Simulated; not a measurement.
# Sn_Si (0) in a 54-atom cell of Si (Fd-3m), part 2 of 2

Wanted: the geometry of Sn_Si at charge 0 in Si (Fd-3m), and the states that it brings. We take a cell of 54 host atoms with 1 Si taken out and 1 Sn put in.

Plane-wave PAW DFT, r2SCAN; relaxation and single points of a defect supercell.

So far: Set-up; Relaxation, r2SCAN.

## Step 3: Levels and charges at this geometry

Level of this step: plane-wave PAW DFT, r2SCAN; single point of a neutral defect supercell on the structure relaxed with r2SCAN.

The relaxed structure is kept and the sampling changed to a 2×2×2 shifted mesh. This run also reports how far each state near the gap is spread.

The sampling is now a 2×2×2 shifted mesh.

Contents of q0.point/input.yaml:

```yaml
crystal:
  checkpoint: "../q0.relax.run"
  host: checkpoint
basis:
  ecutwfc: 500
  xc_grid: 2
hamiltonian:
  xc: r2scan
kpoints:
  mp_grid: { grid: [2, 2, 2], shift: [0.5, 0.5, 0.5] }
scf:
  occupations: { method: fermi_dirac, width: 0.01 }
  max_iter: 80
output:
  forces: true
  eigenvalues: true
  charged_corrections:
    epsilon: 13.31
    static_epsilon: 13.31
    defect_position: [0.5, 0.5, 0.5]
  eigenstates: { localisation: true }
  populations: true
  band_densities: [{ bands: [v1, v1] }, { bands: [c1, c1] }]
  write_density: true
  write_potential: true
  volumetric_format: npy
  elf: true
checkpoint:
  read: "../q0.relax.run"
  write: "../q0.point.run"
  compress: false
  write_wavefunctions: false
  write_every: 100000
```

Launch:

```console
$ dft run input.yaml --threads 4 --pin off --max-ram 6594MiB --backend cpu --events-out ev --progress --plain --runs-dir out
```

Numbers of over 12 decimals in the logs are rounded to 6 here.

Log:

```text
[...]
crystal.checkpoint: the structure is that of <dir>, a `relax` run, at its step 4: its result, under r2scan at a charge of 0 e; 54 atoms read, 0 with a starting moment; crystal.structure_sha256 for this input is
[...]
Crystal: 54 atoms, lattice volume = 1088.897 Å³
Basis set: ecut = 500 eV, 27581 PW (Γ), exchange–correlation on 180×180×180 points (8 copies of the dense FFT grid, shifted against one another)
Bands: 167, of which v1, the nominal top of the filled ones, is band 113 counted from 1 (112 counted from 0)
Symmetry: 1 space group operations
[...]
k-points: 4 of 8 (time reversal used)
[...]
SCF iter   7: F=-39908.446720 eV  HF=-39908.446720 eV  |F-HF|=4.37e-9  |Δ(HF+E_count)|=   4.75e-8  Δρ=6.95e-7  dr2=7.09e-9  dr2_τ=1.29e-10  ethr=3.12e-11  ⟨swp⟩=6.8  Hψ=3961  notcnv=0
SCF 1 converged in 7 iterations: F = -39908.446720 eV  dr2 = 7.09e-9
[...]
SCF converged after 7 iterations
Free energy (F): -39908.446720 eV
[...]
Internal energy: -39908.446720 eV  (E = F + TS)
E sigma→0 (E₀):  -39908.446720 eV
Fermi energy:    6.680847 eV
[...]
--- Forces (eV/Å), atoms counted from 1 ---
  atom   1  Si     0.00688467     0.00670242     0.00658866
  atom   2  Si    -0.00409021    -0.00380735    -0.00427095
  [... 6 atoms left out ...]
  atom   9  Si     0.01868100    -0.01405990    -0.01373420
  atom  10  Si    -0.05300366     0.01950537     0.01987008
  [... 1 atom left out ...]
  atom  12  Si    -0.02575687     0.03603252     0.01294447
  [... 8 atoms left out ...]
  atom  21  Si    -0.01433294     0.01752009    -0.01327746
  atom  22  Si     0.01974878    -0.05380766     0.02007796
  [... 1 atom left out ...]
  atom  24  Si     0.03526349    -0.02639719     0.01370574
  atom  25  Si    -0.01398817    -0.01475975     0.01814706
  atom  26  Si     0.01941248     0.01945200    -0.05298570
  atom  27  Si     0.03092830     0.03102008     0.03149634
  atom  28  Sn    -0.00430765    -0.00427704    -0.00389294
  [... 26 atoms left out ...]
  max |Σ_I F_I| component: 5.61e-3 eV/Å
--- Band table (eV) ---
[...]
[... further k-points left out ...]
--- Löwdin populations: 54 sites ---
  site symbol       q [e]
     0     Si      3.9610
     1     Si      3.9578
  [... 6 atoms left out ...]
     8     Si      4.0249
     9     Si      3.9571
  [... 1 atom left out ...]
    11     Si      3.9569
  [... 8 atoms left out ...]
    20     Si      4.0249
    21     Si      3.9571
  [... 1 atom left out ...]
    23     Si      3.9569
    24     Si      4.0249
    25     Si      3.9571
    26     Si      4.0236
    27     Sn     13.7569
  [... 26 atoms left out ...]
  spilling = 0.009466 (of n_electrons = 226.000000)
--- Band densities, each state counted as filled ---
  window                                       electrons  max residual (eV)  cut levels
  bands: [v1, v1]                               2.000000             3.2e-9           1
  bands: [c1, c1]                               2.000000             6.8e-5           0
```

Elapsed: 93 s, on 4 threads of Arm Neoverse V2, shared host; peak memory 4.6 GiB; 6.1 min of CPU time.

In the SCF lines HF is the Harris–Foulkes energy and dr2 the Hartree energy of the density residual, in eV; the loop may stop once dr2 is under the threshold and the program's other checks hold. Hψ counts applications of the Hamiltonian.

Under r2SCAN at a 2×2×2 shifted mesh the largest force component on this structure is 0.05 eV/Å.

From eigenstates.tsv, first k-point; energies on the run's zero. The participation number counts the atoms that a state is spread over, of 54; bands count from 0.

| spin | band | energy (eV) | occupation | participation | largest share on | share |
| --- | --- | --- | --- | --- | --- | --- |
| both | 107 | 5.251 | 2.00 | 42.3 | Si3 | 0.04 |
| both | 108 | 5.431 | 2.00 | 42.4 | Si27 | 0.06 |
| both | 109 | 5.509 | 2.00 | 41.1 | Si25 | 0.06 |
| both | 110 | 5.509 | 2.00 | 41.1 | Sn28 | 0.06 |
| both | 111 | 6.144 | 2.00 | 47.6 | Si25 | 0.04 |
| both | 112 | 6.144 | 2.00 | 47.6 | Si21 | 0.04 |
| both | 113 | 7.313 | 0.00 | 53.8 | Si5 | 0.02 |
| both | 114 | 7.337 | 0.00 | 53.2 | Si54 | 0.02 |
| both | 115 | 7.337 | 0.00 | 53.2 | Si54 | 0.02 |
| both | 116 | 7.634 | 0.00 | 46.0 | Si36 | 0.03 |
| both | 117 | 7.634 | 0.00 | 46.0 | Si3 | 0.03 |

Under r2SCAN at the first k-point of a 2×2×2 shifted mesh, the highest filled state is spread over 48 of 54 atoms, and the lowest empty one, 1.17 eV above it, is spread over 54 of 54 atoms.

Valence electrons by atom (Löwdin), nearest atoms first, with the excess over far atoms of the same element, which can also hold differences between inequivalent host sites (the log counts sites from 0):

| atom | distance from the centre (Å) | electrons | excess |
| --- | --- | --- | --- |
| Sn28 | 0.01 | 13.757 | - |
| Si21 | 2.50 | 4.025 | 0.065 |
| Si9 | 2.51 | 4.025 | 0.065 |
| Si25 | 2.51 | 4.025 | 0.065 |
| Si27 | 2.52 | 4.024 | 0.064 |
| Si22 | 3.87 | 3.957 | -0.003 |
| Si10 | 3.87 | 3.957 | -0.003 |
| Si26 | 3.87 | 3.957 | -0.003 |

Smooth density of the highest filled band in the ac plane at fractional y = 0.500, through the centre, with atoms of Si and Sn within 0.45 Å of it.

Ten steps, logarithmic in the rise over the least value, from '0' (0.01 × 1e-2 Å⁻³) to '9' (1.35 × 1e-2 Å⁻³), each cell a mean:
```
77652145666655323577766531256777
89986312457777653235678775213467
89997421246788754323578886420147
78886544324677754432357776443125
35554666531244446664224554455421
00135899752011357887521123688752
20035799863211247898642003678875
43114688866554325788754312468876
76531456678877643456676642246677
88864123589999875323678876323457
89986322478999775332468997433246
68886443246888699654246787544434
35665566523566469877523455456642
11234688752133457788742123578763
20013688863102468999863102578875
32102467765321257999864201367775
65431245666554225788875542135666
77764212357777642456678876422356
78886420146788754213578997532136
56775443124677754422468887554213
23454555421345556553245665566641
10124688752012468886312233689974
31013688763100358998631003689986
53211467765321146888753102579987
```
Columns run along a (11.5 Å), rows up along c (11.5 Å). Atoms in or near the plane, at fractional coordinates: Si at (0.17, 0.17), Si at (0.16, 0.50), Si at (0.16, 0.84), Si at (0.50, 0.16), Sn at (0.50, 0.50), Si at (0.50, 0.84), Si at (0.84, 0.16), Si at (0.84, 0.50), Si at (0.83, 0.83).

Smooth density of the lowest empty band in the ac plane at fractional y = 0.500, through the centre, with atoms of Si and Sn within 0.45 Å of it.

Values in units of 1e-3 Å⁻³, 13 rows by 16 columns, each cell a mean:
```
2.2 1.5 1.0 1.0 2.7 3.2 2.6 1.9 0.9 1.7 3.1 2.4 1.6 0.9 1.7 3.1
1.5 2.1 1.1 0.6 0.6 0.9 2.1 2.2 1.2 0.7 1.1 1.9 2.4 1.3 1.3 1.3
0.9 2.2 2.2 1.7 1.6 1.1 2.2 4.3 1.9 1.1 0.9 1.7 4.0 2.5 1.9 1.1
1.3 1.1 1.5 1.7 2.1 1.5 1.2 1.9 2.2 1.6 1.7 1.5 1.9 2.3 2.2 2.1
2.2 1.2 0.8 0.8 1.6 1.3 0.7 0.6 0.6 1.3 2.4 1.8 1.1 0.7 1.5 3.2
1.4 1.8 1.2 0.6 0.5 0.6 1.1 1.2 1.0 0.9 1.0 1.5 1.6 0.8 0.9 1.3
1.1 3.4 2.3 0.8 0.7 0.8 1.9 1.1 0.2 1.0 0.5 1.7 4.1 1.6 1.9 1.1
1.5 2.2 3.5 1.9 2.1 1.8 1.7 2.2 1.8 1.0 0.6 1.1 2.4 2.8 2.6 2.4
2.2 1.3 1.0 1.2 2.9 3.2 2.0 1.2 0.6 0.7 1.3 1.4 1.3 0.8 1.4 3.3
2.1 1.4 0.8 0.5 1.6 2.5 2.2 1.4 0.4 0.6 1.5 2.0 2.3 0.9 0.8 2.5
1.2 2.5 1.3 0.6 0.5 1.0 2.3 2.0 0.7 0.8 0.7 1.2 2.2 0.8 0.8 0.9
1.0 2.3 3.6 1.6 1.1 1.1 2.2 4.3 2.3 1.5 1.0 1.1 2.2 2.3 1.8 1.3
1.3 1.1 1.3 1.4 2.1 2.1 1.6 1.4 1.2 1.7 2.0 1.3 1.0 1.2 1.8 2.0
```
Columns run along a (11.5 Å), rows up along c (11.5 Å). Atoms in or near the plane, at fractional coordinates: Si at (0.17, 0.17), Si at (0.16, 0.50), Si at (0.16, 0.84), Si at (0.50, 0.16), Sn at (0.50, 0.50), Si at (0.50, 0.84), Si at (0.84, 0.16), Si at (0.84, 0.50), Si at (0.83, 0.83).

ELF in the ac plane at fractional y = 0.500, through the centre, with atoms of Si and Sn within 0.45 Å of it. It is the smooth field of the valence electrons, not physical close to the nuclei.

Ten even steps from '0' (0.01) to '9' (0.91), each cell a mean:
```
76545676666654457765666544677656
89866898657998669986589975799756
89973589977999636998779984379986
68973447986689634588767984346886
33553334664346533346533564333565
10136788752001467887410125788763
10014899963000148999630002699985
31113578875211135788753111478986
66435776567643346775566544577656
89866898668863334787579975799756
89973589877863111368779985379986
68973447875653100035656884346986
33563334653233210023432454333565
10135788752012332223320125788763
10014799973000245555520002699985
31112579985310136788742102478986
66434677666654346777665434577666
89865898757998668886578875799756
89973589977999636998679984479986
68973447986689634589767984346886
33564333664346533246644565333565
10135788752002467776421124677763
10014799973000258998620002699985
31112579985211136898742101478986
```
Columns run along a (11.5 Å), rows up along c (11.5 Å). Atoms in or near the plane, at fractional coordinates: Si at (0.17, 0.17), Si at (0.16, 0.50), Si at (0.16, 0.84), Si at (0.50, 0.16), Sn at (0.50, 0.50), Si at (0.50, 0.84), Si at (0.84, 0.16), Si at (0.84, 0.50), Si at (0.83, 0.83).

From the caveats of place-levels on the r2SCAN run of this state at a 2×2×2 shifted mesh, each cut to its opening words:

- charge 0: its alignment with the host at atomic sites is doubtful: the mean over the far sites moves by +0.0815 eV from their farther parts to their nearer, more than [...]

## Step 4: Results

```yaml
charge: 0
total_moment: none, the run has no spin polarisation
energy_gained_in_the_first_finished_relaxation_of_this_state_as_set_up: 3.57 eV, from the randomly displaced start
largest_displacement_from_the_ideal_sites: 0.15 Å
neighbours_of_sn28: Si 2.51, Si 2.51, Si 2.51, Si 2.51, Si 3.88, Si 3.88, Si 3.88, Si 3.88, Si 3.88, Si 3.88, Si 3.88, Si 3.88, Si 3.88, Si 3.88 Å
move_of_sn28_off_its_site: 0.00 Å
highest_filled_state_at_the_first_k_point: spread over 48 of 54 atoms
lowest_empty_state_at_the_first_k_point: 1.17 eV above it, spread over 54 of 54 atoms
```

In words: At charge 0 the cell relaxes by 3.57 eV from its start (a figure that depends in part on that start) in its first finished relaxation; after the last one (r2SCAN) atoms stand up to 0.15 Å from the ideal sites; at the first k-point the highest filled state is spread over 48 of 54 atoms and the lowest empty one lies 1.17 eV above it. place-levels (r2SCAN) holds charge 0 at 0 μB, and puts (+1/0) at 0.00 eV (with band filling) and (0/−1) at 0.81 eV (with band filling) above the valence top, with a gap of 0.77 eV. The energy fell by 3.565 eV from the randomly displaced start; against the sites as typed, Si21 ends farthest off, by 0.15 Å, once the mean shift is taken out. Keep in mind: r2SCAN makes the gap too small and tends to spread out bound carriers; spin–orbit coupling, which can matter with heavy atoms, is left out.

[Logs are printed without paths, hosts, clocks, repeated set-up lines and the standing remarks that a program may print on its own settings, such as how far it seeks lower states.]

[Hosts, paths, dates, database ids (printed as entryN), source tags and the programs' standing remarks are cut or masked in the printed files.]

[A defect's name tells the site on which it was built; relaxed atoms can leave that site.]

[For some hosts the program warned that the k-mesh of the response run may be too coarse for force constants and the static dielectric constant; such warnings are not shown here.]
